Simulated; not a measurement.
# What BaCeO3 (Pm-3m) distorts into, part 2 of 3

Wanted: the energy along a soft mode of BaCeO3 (Pm-3m) and the structure at the end.

DFT PBEsol+U, scalar-relativistic, plane waves, PAW.

So far, highest frequency on the path or at a solved wavevector (cm⁻¹): step 2 (the dispersion) 749. Also lowest frequency on the path (cm⁻¹): step 2 -173.

The database entry behind the starting cell is an old determination (1934), so it need not match the best structure at ambient conditions.

## 4. The mode frozen in, largest atomic shift 0.6 Å

The atoms are moved along the unstable eigenvector, the largest shift by 0.6 Å, with the cell fixed.

The input, input.yaml:

```yaml
crystal:
  lattice:
    - [4.4276656135, 4.4276656135, 0.0]
    - [4.4276656135, 0.0, 4.4276656135]
    - [4.4276656135, 0.0, -4.4276656135]
  atoms:
    - { symbol: Ba, position: [0.0, 0.0, 0.0] }
    - { symbol: Ba, position: [0.0, 0.5, 0.5] }
    - { symbol: Ce, position: [0.5, 0.25, 0.75] }
    - { symbol: Ce, position: [0.5, 0.75, 0.25] }
    - { symbol: O, position: [0.5958211631, -0.0958211631, -0.0958211631] }
    - { symbol: O, position: [0.4041788369, 0.5958211631, 0.5958211631] }
    - { symbol: O, position: [0.5, 0.0479105815, 0.4520894185] }
    - { symbol: O, position: [0.5, 0.4520894185, 0.0479105815] }
    - { symbol: O, position: [0.0, 0.4520894185, 0.0479105815] }
    - { symbol: O, position: [0.0, 0.0479105815, 0.4520894185] }
kpoints:
  mp_grid: { grid: [4, 4, 4] }
hamiltonian:
  xc: pbesol
  hubbard: { sites: [{ species: Ce, l: f, u_eff: 5.0 }] }
scf:
  occupations: { method: gaussian, width: 0.02 }
output:
  forces: true
  stress: true
  eigenvalues: true
```

The run is started by

```console
dft run input.yaml --threads 8 --pin off --max-ram 14336MiB --backend cpu --events-out ev --progress --plain --runs-dir out
```

Numbers of over 12 decimals in the logs are rounded to 6 here.

What it wrote:

```text
[...]
Crystal: 10 atoms, lattice volume = 173.602 Å³
Basis set: ecut = 420 eV, 3383 PW (Γ), exchange–correlation on 90×90×90 points (8 copies of the dense FFT grid, shifted against one another)
Bands: 50, of which v1, the nominal top of the filled ones, is band 40 counted from 1 (39 counted from 0)
Symmetry: 8 space group operations
[...]
k-points: 18 of 64
[...]
k-point 0: bands = [... 36 lower, 8.3140, 8.5217, 8.5717, 8.6937, 11.3347, 11.3664, 11.3872, 11.6483, ... 15 higher]
  k-point 1: bands = [... 36 lower, 8.2521, 8.2541, 8.3558, 8.5815, 11.4335, 11.4530, 11.4751, 11.6711, ... 15 higher]
  k-point 2: bands = [... 36 lower, 8.2086, 8.2205, 8.2263, 8.4636, 11.6046, 11.6197, 11.6400, 11.6759, ... 15 higher]
  k-point 17: bands = [... 36 lower, 8.3535, 8.3535, 8.5418, 8.5418, 11.5224, 11.5224, 11.6002, 11.6002, ... 15 higher]
Occupation matrices written to <dir>
[key lines of the parts left out:]
SCF converged after 14 iterations (11 of them on 50 bands)
Free energy (F): -28072.596278 eV
Fermi energy:    10.014186 eV
P = ⅓ Tr σ = -3.3624 GPa (-33.624 kbar)
```

Elapsed: 4.6 s, on 8 threads of AMD EPYC 7R43, shared host; peak memory 0.99 GiB.

This step gave:

| Quantity | Value |
| --- | --- |
| pressure | -3.362 GPa |
| gap on the k-mesh | 2.641 eV |
| energy from the undistorted cell | -51.23 meV/atom |

The energy, extrapolated to zero smearing, is -51.23 meV/atom against the undistorted cell.

The run ends at a pressure of -3.36 GPa, with forces up to 0.50 eV/Å.

## 5. Energy along the mode, all amplitudes (two of the runs are shown above)

An imaginary frequency means negative curvature, so the energy should fall and then rise again as anharmonic terms take over.

Numbers from this step:

```
depth at the lowest point sampled  : 51.23 meV/atom
largest atomic shift at that point : 0.6 Å
```

Energy from the parent against largest atomic shift:

```csv
largest atomic shift (Å),energy from the parent (meV/atom)
0.000,0
0.040,-0.565
0.080,-2.24
0.140,-6.69
0.220,-15.6
0.320,-29.7
0.450,-46.7
0.600,-51.2
```

Displacement at unit largest shift by atom:

```csv
atom,x (Å),y (Å),z (Å),size
Ba1,0.000,0.000,0.000,0.000
Ba2,0.000,0.000,0.000,0.000
Ce3,0.000,0.000,0.000,0.000
Ce4,0.000,0.000,0.000,0.000
O5,-0.707,0.707,0.000,1.000
O6,0.707,-0.707,0.000,1.000
O7,0.000,0.000,0.707,0.707
O8,0.000,0.000,-0.707,0.707
O9,0.000,0.000,-0.707,0.707
O10,0.000,0.000,0.707,0.707
```

The lowest of the steps tried is the last one, at 0.6 Å, 51.2 meV/atom below the parent; the bottom of the well need not coincide with a step.

## 6. Relaxation from the frozen mode

Starting from the lowest point found, all atoms and the cell are let go, so that strain and other modes of the same symmetry can join in.

Changes to input.yaml since step 4:

```diff
@@ -22,3 +22,3 @@
 scf:
-  occupations: { method: gaussian, width: 0.02 }
+  occupations: { method: fixed }
 output:
@@ -27 +27,10 @@
   eigenvalues: true
+  write_density: true
+  write_potential: true
+  elf: true
+  volumetric_format: npy
+relax:
+  adjacent_minimum: "off"
+  f_tol: 0.002
+  max_steps: 120
+  cell: { stress_tol: 0.03 }
```

What it wrote:

```text
[...]
Crystal: 10 atoms, lattice volume = 173.602 Å³
Basis set: ecut = 420 eV, 3383 PW (Γ), exchange–correlation on 90×90×90 points (8 copies of the dense FFT grid, shifted against one another)
Bands: 50, of which v1, the nominal top of the filled ones, is band 40 counted from 1 (39 counted from 0)
Symmetry: 8 space group operations
[...]
k-points: 18 of 64
[...]
SCF iter   1: F=—  HF=-28081.196296 eV  |F-HF|=—  |Δ(HF+E_count)|=         —  Δρ=1.45e-1  dr2=2.04e1  ethr=3.10e-3  ⟨swp⟩=8.6  Hψ=4779  notcnv=0  defer=114
[...]
SCF iter  11: F=-28072.596278 eV  HF=-28072.596278 eV  |F-HF|=1.92e-8  |Δ(HF+E_count)|=   1.08e-7  Δρ=3.57e-6  dr2=2.59e-8  ethr=1.25e-10  ⟨swp⟩=25.1  Hψ=10798  notcnv=0
SCF 1 converged in 11 iterations: F = -28072.596278 eV  dr2 = 2.59e-8
[...]
relax step   1: F+E_penalty+E_count = -28072.59627784 eV  Δ(F+E_penalty+E_count) = +0.000e0 eV  max|allowed force component| = 3.511e-1 eV/Å  Δτ_max = 0.0000 Å  P = -3.363 GPa  Ω = 173.602 Å³  (11 SCF iters, dr2 threshold 1.00e-7 eV, accepted)
Crystal: 10 atoms, lattice volume = 162.323 Å³
Basis set: ecut = 420 eV, 3163 PW (Γ), exchange–correlation on 90×90×90 points (8 copies of the dense FFT grid, shifted against one another)
[...]
SCF iter   8: F=-28072.506906 eV  HF=-28072.506906 eV  |F-HF|=2.77e-7  |Δ(HF+E_count)|=   2.02e-6  Δρ=1.79e-5  dr2=5.10e-7  ethr=1.25e-9  ⟨swp⟩=25.2  Hψ=11420  notcnv=0
SCF 2 converged in 8 iterations: F = -28072.506906 eV  dr2 = 5.10e-7
  Residual-converged pass: ⟨swp⟩=1.4  Hψ=1010  notcnv=0  max |occ|·‖R‖ = 7.1e-9 eV (tolerance 1.0e-8 eV)  dr2=5.10e-7  dr2_onsite=5.09e-8  max |Δocc| = 0.0e0
relax step   2: F+E_penalty+E_count = -28072.50690604 eV  Δ(F+E_penalty+E_count) = +8.937e-2 eV  max|allowed force component| = 6.905e-1 eV/Å  Δτ_max = 0.1946 Å  P = +5.844 GPa  Ω = 162.323 Å³  energy of the carried Pulay correction = +3.262e-2 eV  (8 SCF iters, dr2 threshold 1.00e-6 eV, rejected (line search))
Crystal: 10 atoms, lattice volume = 168.163 Å³
Basis set: ecut = 420 eV, 3291 PW (Γ), exchange–correlation on 90×90×90 points (8 copies of the dense FFT grid, shifted against one another)
[...]
SCF iter  13: F=-28072.716111 eV  HF=-28072.716111 eV  |F-HF|=0.00e0  |Δ(HF+E_count)|=  2.18e-11  Δρ=7.31e-8  dr2=8.84e-12  ethr=1.00e-12  ⟨swp⟩=19.6  Hψ=8182  notcnv=0
SCF 3 converged in 13 iterations: F = -28072.716111 eV  dr2 = 8.84e-12
[...]
relax step   3: F+E_penalty+E_count = -28072.71611061 eV  Δ(F+E_penalty+E_count) = -1.198e-1 eV  max|allowed force component| = 1.540e-1 eV/Å  Δτ_max = 0.0450 Å  P = +0.343 GPa  Ω = 168.163 Å³  energy of the carried Pulay correction = +1.546e-2 eV  (13 SCF iters, accepted)
[...]
relax step   4: F+E_penalty+E_count = -28072.71826617 eV  Δ(F+E_penalty+E_count) = -2.156e-3 eV  max|allowed force component| = 9.447e-2 eV/Å  Δτ_max = 0.0483 Å  P = +0.344 GPa  Ω = 168.348 Å³  energy of the carried Pulay correction = +1.493e-2 eV  (7 SCF iters, dr2 threshold 1.00e-6 eV, accepted)
[...]
relax step   5: F+E_penalty+E_count = -28072.72328397 eV  Δ(F+E_penalty+E_count) = -5.018e-3 eV  max|allowed force component| = 1.364e-2 eV/Å  Δτ_max = 0.0184 Å  P = +0.056 GPa  Ω = 168.548 Å³  energy of the carried Pulay correction = +1.435e-2 eV  (7 SCF iters, dr2 threshold 8.71e-7 eV, accepted)
[...]
relax step   6: F+E_penalty+E_count = -28072.72417815 eV  Δ(F+E_penalty+E_count) = -8.942e-4 eV  max|allowed force component| = 4.441e-3 eV/Å  Δτ_max = 0.0047 Å  P = -0.088 GPa  Ω = 168.816 Å³  energy of the carried Pulay correction = +1.358e-2 eV  (6 SCF iters, dr2 threshold 8.47e-7 eV, accepted)
[...]
relax step   7: F+E_penalty+E_count = -28072.72459575 eV  Δ(F+E_penalty+E_count) = -4.176e-4 eV  max|allowed force component| = 2.909e-4 eV/Å  Δτ_max = 0.0018 Å  P = -0.001 GPa  Ω = 168.689 Å³  energy of the carried Pulay correction = +1.394e-2 eV  (6 SCF iters, dr2 threshold 2.96e-8 eV, accepted)
[...]
relax step   8: F+E_penalty+E_count = -28072.71265240 eV  Δ(F+E_penalty+E_count) = +1.194e-2 eV  max|allowed force component| = 6.366e-4 eV/Å  Δτ_max = 0.0000 Å  P = -0.123 GPa  Ω = 168.689 Å³  stress off target by 1.52e-1 GPa  SCF on the basis re-selected at this cell (its energy is not comparable with the rows above)  (8 SCF iters)
[...]
relax step   9: F+E_penalty+E_count = -28072.71323733 eV  Δ(F+E_penalty+E_count) = -5.849e-4 eV  max|allowed force component| = 5.794e-4 eV/Å  Δτ_max = 0.0013 Å  P = -0.003 GPa  Ω = 168.515 Å³  energy of the carried Pulay correction = +5.041e-4 eV  (6 SCF iters, dr2 threshold 5.78e-8 eV, accepted)
[...]
SCF iter   6: F=-28072.712880 eV  HF=-28072.712880 eV  |F-HF|=1.46e-11  |Δ(HF+E_count)|=    0.00e0  Δρ=8.68e-8  dr2=1.27e-11  ethr=1.00e-12  ⟨swp⟩=11.3  Hψ=6117  notcnv=0
SCF 10 converged in 6 iterations: F = -28072.712880 eV  dr2 = 1.27e-11
relax step  10: F+E_penalty+E_count = -28072.71288047 eV  Δ(F+E_penalty+E_count) = +3.569e-4 eV  max|allowed force component| = 5.709e-4 eV/Å  Δτ_max = 0.0000 Å  P = -0.006 GPa  Ω = 168.515 Å³  stress off target by 1.01e-2 GPa  SCF on the basis re-selected at this cell (its energy is not comparable with the rows above)  (6 SCF iters)
[...]
SCF converged after 6 iterations
Free energy (F): -28072.712880 eV
[...]
Internal energy: -28072.712880 eV  (E = F + TS)
E sigma→0 (E₀):  -28072.712880 eV
Fermi energy:    9.119130 eV
[...]
--- Forces (eV/Å), atoms counted from 1 ---
  atom   1  Ba    -0.00008346     0.00008346     0.00000000
  atom   2  Ba     0.00008346    -0.00008346     0.00000000
  atom   3  Ce     0.00000000    -0.00000000     0.00000000
  atom   4  Ce     0.00000000    -0.00000000     0.00000000
  atom   5  O      0.00057095    -0.00057095     0.00000000
  atom   6  O     -0.00057095     0.00057095     0.00000000
  atom   7  O     -0.00000000     0.00000000    -0.00017986
  atom   8  O      0.00000000     0.00000000     0.00017986
  atom   9  O      0.00000000     0.00000000     0.00017986
  atom  10  O      0.00000000     0.00000000    -0.00017986
  max |Σ_I F_I| component: 1.30e-18 eV/Å
--- Stress (GPa, compression-positive) ---
       -0.003604      -0.002254       0.000000
       -0.002254      -0.003604       0.000000
        0.000000       0.000000      -0.010113
  P = ⅓ Tr σ = -0.0058 GPa (-0.058 kbar)
--- Band table (eV; the first three rows and the last of 18) ---
  k-point 0: bands = [... 36 lower, 8.5575, 8.9891, 9.0849, 9.1191, 11.8862, 11.9023, 11.9210, 12.1925, ... 6 higher]
  k-point 1: bands = [... 36 lower, 8.5724, 8.7270, 8.7643, 9.0280, 11.9889, 11.9922, 12.0252, 12.2164, ... 6 higher]
  k-point 2: bands = [... 36 lower, 8.5755, 8.6009, 8.6387, 8.8641, 12.1620, 12.1771, 12.1841, 12.2399, ... 6 higher]
  k-point 17: bands = [... 36 lower, 8.7104, 8.7104, 8.9514, 8.9514, 12.0853, 12.0853, 12.1496, 12.1496, ... 6 higher]
Occupation matrices written to <dir>
--- Relaxed structure (8 steps of the walk, 7 accepted, 2 SCFs on fresh bases) ---
  F+E_penalty+E_count = -28072.71288047 eV   max|allowed force component| = 5.709e-4 eV/Å   (the final SCF, on the basis selected at the relaxed cell)
  cell:  # Å, volume = 168.5150 Å³
    - [4.375401, 4.375401, 0.0]
    - [4.396122, -0.020721, 4.359923]
    - [4.396122, -0.020721, -4.359923]
  atoms:
    - { symbol: Ba, position: [-0.012230, 0.012230, 0.012230] }
    - { symbol: Ba, position: [0.012230, 0.487770, 0.487770] }
    - { symbol: Ce, position: [0.500000, 0.250000, 0.75] }
    - { symbol: Ce, position: [0.500000, 0.75, 0.250000] }
    - { symbol: O, position: [0.590246, -0.090246, -0.090246] }
    - { symbol: O, position: [0.409754, 0.590246, 0.590246] }
    - { symbol: O, position: [0.500000, 0.051615, 0.448385] }
    - { symbol: O, position: [0.500000, 0.448385, 0.051615] }
    - { symbol: O, position: [4.336808689942018e-19, 0.448385, 0.051615] }
    - { symbol: O, position: [4.336808689942018e-19, 0.051615, 0.448385] }
```

Elapsed: 19 s, on 8 threads; peak memory 1 GiB; 2.2 min of CPU time.

Relaxation path:

```csv
step,energy less that of the first step (eV),largest force component (eV/Å),pressure (GPa),volume (Å³)
1,0.0000,0.3511,-3.36,173.60
2,0.0894,0.6905,5.84,162.32
3,-0.1198,0.1540,0.34,168.16
4,-0.1220,0.0945,0.34,168.35
5,-0.1270,0.0136,0.06,168.55
6,-0.1279,0.0044,-0.09,168.82
7,-0.1283,0.0003,0.00,168.69
8*,-0.1164,0.0006,-0.12,168.69
9,-0.1170,0.0006,0.00,168.52
10*,-0.1166,0.0006,-0.01,168.52
```

Relaxation steps marked * repeat the geometry before them on a plane-wave basis chosen anew for their cell, so energy and pressure can jump there. Relaxation step 2 was tried and not accepted.

Forces are held to the 8 operations that the run works with; a distortion that breaks them can't arise in this run.

```csv
"conventional cell, symmetrised",before,after,change
a (Å),6.262,6.188,-1.2 %
b (Å),8.855,8.720,-1.5 %
c (Å),6.262,6.246,-0.2 %
volume (Å³/atom),17.36,16.85,-2.9 %
```

The atoms that moved most (Å, as changes of fractional coordinates times the final cell):

```csv
atom,dx,dy,dz,length
Ba1,0.054,-0.054,0.000,0.076
Ba2,-0.054,0.054,0.000,0.076
O5,0.025,-0.025,0.000,0.035
O6,-0.025,0.025,0.000,0.035
O7,0.000,0.000,0.032,0.032
O10,0.000,0.000,0.032,0.032
O9,0.000,0.000,-0.032,0.032
O8,0.000,0.000,-0.032,0.032
```

This step gave:

```
pressure          : -0.005774 GPa
gap on the k-mesh : 2.767 eV
volume per atom   : 16.85 Å³
```

ELF in the bc plane of the conventional cell at fractional x = 0.000, with atoms of Ba and Ce and O within 0.2 Å of it. It is the smooth field of the valence electrons, not physical close to the nuclei.

Values, 9 rows by 16 columns, each cell a mean:
```
0.02 0.21 0.75 0.54 0.41 0.78 0.39 0.04 0.02 0.25 0.79 0.66 0.56 0.82 0.44 0.04
0.06 0.06 0.29 0.68 0.74 0.43 0.09 0.06 0.04 0.04 0.22 0.41 0.43 0.30 0.08 0.03
0.23 0.11 0.04 0.07 0.09 0.04 0.07 0.20 0.25 0.12 0.32 0.62 0.65 0.45 0.11 0.22
0.78 0.66 0.16 0.32 0.39 0.15 0.49 0.79 0.79 0.60 0.47 0.71 0.61 0.63 0.45 0.80
0.40 0.76 0.40 0.74 0.74 0.49 0.63 0.59 0.40 0.78 0.35 0.70 0.75 0.41 0.65 0.60
0.78 0.49 0.47 0.73 0.65 0.64 0.36 0.75 0.76 0.52 0.11 0.20 0.25 0.09 0.37 0.72
0.12 0.06 0.23 0.47 0.50 0.32 0.07 0.10 0.12 0.07 0.05 0.15 0.19 0.07 0.05 0.10
0.04 0.07 0.37 0.57 0.59 0.46 0.14 0.03 0.05 0.07 0.42 0.78 0.81 0.57 0.13 0.05
0.02 0.30 0.83 0.52 0.38 0.82 0.51 0.04 0.02 0.27 0.79 0.40 0.24 0.78 0.47 0.04
```
Columns run along b (8.7 Å), rows up along c (6.2 Å), edges of the conventional cell, whose origin can differ from the input's. Atoms in or near the plane, at fractional coordinates: Ba at (0.75, 0.01), Ba at (0.25, 0.99), Ce at (0.50, 0.50), Ce at (0.00, 0.50), O at (0.25, 0.41), O at (0.75, 0.59).

Valence density in the bc plane of the conventional cell at fractional x = 0.000, with atoms of Ba and Ce and O within 0.2 Å of it. It is the smooth field of the valence electrons, not physical close to the nuclei.

Values in e/Å³, 9 rows by 16 columns, each cell a mean:
```
 0.0  0.1  0.8  1.1  1.0  1.1  0.3  0.0  0.0  0.1  0.7  1.2  1.1  1.0  0.2  0.0
 0.1  0.1  0.2  0.6  0.7  0.3  0.1  0.1  0.1  0.1  0.2  0.4  0.5  0.2  0.1  0.0
 0.3  0.2  0.1  0.1  0.1  0.1  0.1  0.3  0.3  0.1  0.2  1.0  1.2  0.4  0.1  0.2
 1.7  1.1  0.2  0.2  0.2  0.2  0.7  1.7  1.7  1.1  0.7  4.2  5.6  1.3  0.8  1.7
-1.0  1.8  0.6  2.2  2.9  0.8  1.3  0.6 -1.0  1.8  0.5  1.3  1.7  0.6  1.3  0.7
 1.6  0.8  0.6  3.7  4.9  1.1  0.5  1.4  1.6  0.7  0.1  0.1  0.1  0.1  0.5  1.4
 0.2  0.1  0.2  0.5  0.6  0.2  0.1  0.1  0.2  0.1  0.1  0.1  0.1  0.1  0.1  0.2
 0.0  0.1  0.2  0.6  0.7  0.3  0.1  0.0  0.1  0.1  0.3  0.9  0.9  0.5  0.1  0.1
 0.0  0.1  0.8  1.1  0.9  1.1  0.3  0.0  0.0  0.1  0.9  1.0  0.8  1.1  0.3  0.0
```
Columns run along b (8.7 Å), rows up along c (6.2 Å), edges of the conventional cell, whose origin can differ from the input's. Atoms in or near the plane, at fractional coordinates: Ba at (0.75, 0.01), Ba at (0.25, 0.99), Ce at (0.50, 0.50), Ce at (0.00, 0.50), O at (0.25, 0.41), O at (0.75, 0.59).

Electrostatic potential energy in the bc plane of the conventional cell at fractional x = 0.000, with atoms of Ba and Ce and O within 0.2 Å of it. With pseudopotentials it is smooth inside the atoms' cores, unlike the true potential.

Ten even steps from '0' (-47 eV) to '9' (14 eV), each cell a mean:
```
998632224799998632235899
999743346899999854347899
999875568999999987778999
999998889999999999999999
999999999999999999999999
678999999976678985479976
236899999752236862048752
014899999620014873258620
004785478610004797788610
015862048730025899999730
457973259864457999999864
789997689988789999999988
999999999999999999999999
999998889999999987788999
999875568999999864457999
999743336899999642235899
998632224799998632224799
```
Columns run along b (8.7 Å; values clipped at the 3rd and 97th percentile), rows up along c (6.2 Å), edges of the conventional cell, whose origin can differ from the input's. Atoms in or near the plane, at fractional coordinates: Ba at (0.75, 0.01), Ba at (0.25, 0.99), Ce at (0.50, 0.50), Ce at (0.00, 0.50), O at (0.25, 0.41), O at (0.75, 0.59).

The distorted start has space group Imma; the relaxation ends in Imma.

## 7. The new phase in its own primitive cell

The relaxed structure is symmetrised, reduced to its primitive cell and relaxed tightly, as its phonons need.

The input, input.yaml:

```yaml
crystal:
  lattice:
    - [-3.09387562, 4.3599226323, 3.1231795946]
    - [3.09387562, -4.3599226323, 3.1231795946]
    - [3.09387562, 4.3599226323, -3.1231795946]
  atoms:
    - { symbol: Ba, position: [0.7622298844, 0.0122298844, 0.75] }
    - { symbol: Ba, position: [0.2377701156, 0.9877701156, 0.25] }
    - { symbol: Ce, position: [0.0, 0.5, 0.5] }
    - { symbol: Ce, position: [0.5, 0.5, 0.0] }
    - { symbol: O, position: [0.6597541679, 0.4097541679, 0.25] }
    - { symbol: O, position: [0.3402458321, 0.5902458321, 0.75] }
    - { symbol: O, position: [0.8016152687, 0.0, 0.3016152687] }
    - { symbol: O, position: [0.1983847313, 0.0, 0.6983847313] }
    - { symbol: O, position: [0.1983847313, 0.5, 0.1983847313] }
    - { symbol: O, position: [0.8016152687, 0.5, 0.8016152687] }
kpoints:
  mp_grid: { grid: [4, 4, 4] }
hamiltonian:
  xc: pbesol
  hubbard: { sites: [{ species: Ce, l: f, u_eff: 5.0 }] }
scf:
  occupations: { method: fixed }
output:
  forces: true
  stress: true
  eigenvalues: true
relax:
  adjacent_minimum: "off"
  f_tol: 0.001
  max_steps: 60
  cell: { stress_tol: 0.01 }
```

What it wrote:

```text
[...]
Crystal: 10 atoms, lattice volume = 168.515 Å³
Basis set: ecut = 420 eV, 3315 PW (Γ), exchange–correlation on 90×90×90 points (8 copies of the dense FFT grid, shifted against one another)
Bands: 50, of which v1, the nominal top of the filled ones, is band 40 counted from 1 (39 counted from 0)
Symmetry: 8 space group operations
[...]
k-points: 18 of 64
[...]
- { symbol: Ba, position: [0.237776, 0.987776, 0.25] }
    - { symbol: Ce, position: [0, 0.5, 0.5] }
    - { symbol: Ce, position: [0.5, 0.5, 0.0] }
    - { symbol: O, position: [0.659769, 0.409769, 0.25] }
    - { symbol: O, position: [0.340231, 0.590231, 0.75] }
    - { symbol: O, position: [0.801610, 0.0, 0.301610] }
    - { symbol: O, position: [0.198390, -5.551115123125783e-17, 0.698390] }
    - { symbol: O, position: [0.198390, 0.5, 0.198390] }
    - { symbol: O, position: [0.801610, 0.5, 0.801610] }
[key lines of the parts left out:]
SCF converged after 6 iterations
Free energy (F): -28072.712886 eV
Fermi energy:    9.120071 eV
P = ⅓ Tr σ = 0.0009 GPa (0.009 kbar)
```

Wall time 7.4 s (8 threads); peak memory 1 GiB; 51 s of CPU time.

Little changed from the start: no atom moved by 0.005 Å and no cell edge by 0.1 %.

This step gave:

| Quantity | Value |
| --- | --- |
| pressure | 8.68e-4 GPa |
| direct gap on mesh | 2.767 eV |

The largest force component left is 0.16 meV/Å and the pressure is 0.001 GPa, within the tolerances set. The cell now holds 16.85 Å³/atom.

(Part 2 of 3 ends here.)

[Logs are printed without paths, hosts, clocks, repeated set-up lines and the standing remarks that a program may print on its own settings, such as how far it seeks lower states.]

[Hosts, paths, dates, database ids (printed as entryN), source tags and the programs' standing remarks are cut or masked in the printed files.]
